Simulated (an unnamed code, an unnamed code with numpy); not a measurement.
# SnO2: deformation potentials from strained cells, part 2 of 2

Wanted: volume and shear deformation potentials of SnO2, with elastic constants from the same runs. The cell was relaxed beforehand at this level; its volume lies 0.1 % over that of the starting entry.

unnamed code; DFT PBEsol, scalar-relativistic, plane waves, PAW; PAW set soft_1.

So far. Step 5 (Strained cell: uniform, -0.5 %): The pressure is 2.83 GPa.

### 11. Strained cell: along z, -0.5 %

The cell differs from the one that the last finished run ended in (c 5.274 → 5.221 Å).

input.yaml reads:

```yaml
crystal:
  lattice:
    - [4.7425310751, 0.0, 0.0]
    - [0.0, 5.7500139114, 0.0]
    - [0.0, 0.0, 5.2212102908]
  atoms:
    - { symbol: Sn, position: [0.5, 0.6664279373, 0.75] }
    - { symbol: Sn, position: [0.0, 0.8335720627, 0.25] }
    - { symbol: Sn, position: [0.5, 0.3335720627, 0.25] }
    - { symbol: Sn, position: [0.0, 0.1664279373, 0.75] }
    - { symbol: O, position: [0.7308642067, 0.6055684364, 0.0777189199] }
    - { symbol: O, position: [0.2308642067, 0.8944315636, 0.9222810801] }
    - { symbol: O, position: [0.7691357933, 0.8944315636, 0.5777189199] }
    - { symbol: O, position: [0.2691357933, 0.6055684364, 0.4222810801] }
    - { symbol: O, position: [0.7308642067, 0.3944315636, 0.5777189199] }
    - { symbol: O, position: [0.2308642067, 0.1055684364, 0.4222810801] }
    - { symbol: O, position: [0.7691357933, 0.1055684364, 0.0777189199] }
    - { symbol: O, position: [0.2691357933, 0.3944315636, 0.9222810801] }
kpoints:
  mp_grid: { grid: [4, 4, 4] }
hamiltonian:
  xc: pbesol
  pseudopotentials: { kind: paw, paw: { folder: soft_1 }, xc_functional: pbe }
scf:
  occupations: { method: gaussian, width: 0.01 }
  n_extra_bands: 11
output:
  forces: true
  stress: true
  eigenvalues: true
  eigenstates: { kpoints: [[0.0, 0.0, 0.0], [-0.389132724, 0.0, 0.0]] }
  write_potential: true
  volumetric_format: npy
basis:
  ecutwfc: 600.0
relax:
  adjacent_minimum: "off"
  f_tol: 0.002
  max_steps: 30
```

Launch:

```sh
dft run input.yaml --threads 4 --pin off --max-ram 16384MiB --backend cpu --events-out ev --progress --plain --runs-dir out
```

Wall time 28 s (4 threads of Arm Neoverse V1, shared host); peak memory 0.94 GiB.

From the run's Fermi level; bands 1 to 52 are filled. Levels at the listed points:

```
     k1  k2  k3  band 50 (eV)  band 51 (eV)  band 52 (eV)  band 53 (eV)  band 54 (eV)  band 55 (eV)
      0   0   0       -0.8335       -0.7737       -0.6573        0.6573         5.471           5.5
-0.3891   0   0       -0.8481        -0.789       -0.6627          3.05         4.384         4.508
```

### 12. Deformation potentials

Levels of different cells share no zero. Differences between bands need none; single edges are taken against the potential at the nuclei.

This step: DFT PBEsol, scalar-relativistic, plane waves, PAW; PAW set soft_1 (unnamed code with numpy post-processing).

Numbers from this step:

```
modulus for uniform scaling (Voigt)     : 183.3 GPa
conduction volume potential             : -8.465 eV, from the electrostatic potential at the nuclei
valence volume potential                : 2.424 eV, from the electrostatic potential at the nuclei
longitudinal constants                  : 252.7, 266.6, 307.1 GPa, along x, y and z of the run's Cartesian frame, ions relaxed
effective acoustic potentials           : 8.47, 2.66 eV, electrons and holes, as the scattering model takes them: the volume part, with a shear part where a uniaxial potential or b and d were obtained; below cubic symmetry the r.m.s. over the strain directions that were run, each counted once
bulk modulus                            : 182.7 GPa
volume deformation potential of the gap : -10.89 eV, dE_gap/dlnV
pressure coefficient of the gap         : 59 meV/GPa
```

Central differences at +-0.005; hydro per unit volume strain; mean over a degenerate set; potential at the nuclei: smooth potential under a Gaussian of 0.2 Å, mean over atoms; neither reference gives absolute potentials. Deformation, by row:

```
strain        band     point  kx (Å⁻¹)  ky (Å⁻¹)  kz (Å⁻¹)  dE/d(strain), from the electrostatic potential at the nuclei (eV)  the same from the deepest semicore band (eV)  lowest branch less the mean (eV)  highest branch less the mean (eV)
 hydro  conduction         Γ         0         0         0                                                             -8.465                                             -                                 -                                  -
 hydro     valence  Γ-X 0.78    -0.516         0         0                                                              2.424                                             -                                 -                                  -
    xx  conduction         Γ         0         0         0                                                             -8.355                                             -                                 -                                  -
    xx     valence  Γ-X 0.78    -0.516         0         0                                                              1.687                                             -                                 -                                  -
    yy  conduction         Γ         0         0         0                                                             -7.797                                             -                                 -                                  -
    yy     valence  Γ-X 0.78    -0.516         0         0                                                              1.616                                             -                                 -                                  -
    zz  conduction         Γ         0         0         0                                                             -9.203                                             -                                 -                                  -
    zz     valence  Γ-X 0.78    -0.516         0         0                                                              3.972                                             -                                 -                                  -
```

One per cent more volume, by uniform scaling, moves the gap of 1.25 eV by -109 meV.

### 13. Summary of results

| Property | Result |
| --- | --- |
| modulus for uniform scaling (Voigt) | 183.3 GPa |
| conduction volume potential | -8.465 eV, from the electrostatic potential at the nuclei |
| valence volume potential | 2.424 eV, from the electrostatic potential at the nuclei |
| longitudinal constants | 252.7, 266.6, 307.1 GPa, along x, y and z of the run's Cartesian frame, ions relaxed |
| effective acoustic potentials | 8.47, 2.66 eV, electrons and holes, as the scattering model takes them: the volume part, with a shear part where a uniaxial potential or b and d were obtained; below cubic symmetry the r.m.s. over the strain directions that were run, each counted once |
| bulk modulus | 182.7 GPa |
| volume deformation potential of the gap | -10.89 eV, dE_gap/dlnV |
| pressure coefficient of the gap | 59 meV/GPa |

What this shows: The gap changes by -10.89 eV per unit of uniform volume strain, and by 59 meV per GPa of hydrostatic pressure. Uniform shrinking of the cell opens the gap. Differences between bands need no reference. Shifts of a single edge depend on the reference, and the one used here is not absolute. Spin–orbit coupling is left out, which can shift and split bands of the heavier elements. A valley off the symmetry points is so flat that its masses mean little at room temperature. Principal masses come from a fit over all directions and scatter against single directions by up to about 15 % where the bands are not parabolic. The PAW files were made for PBE, whichever functional acts on the valence electrons.

[Launcher and loader lines and one remark on files are left out of these logs.]

[Logs are printed without paths, hosts, clocks, repeated set-up lines and the standing remarks that a program may print on its own settings, such as how far it seeks lower states.]

[Hosts, paths, dates, database ids (printed as entryN), source tags and the programs' standing remarks are cut or masked in the printed files.]
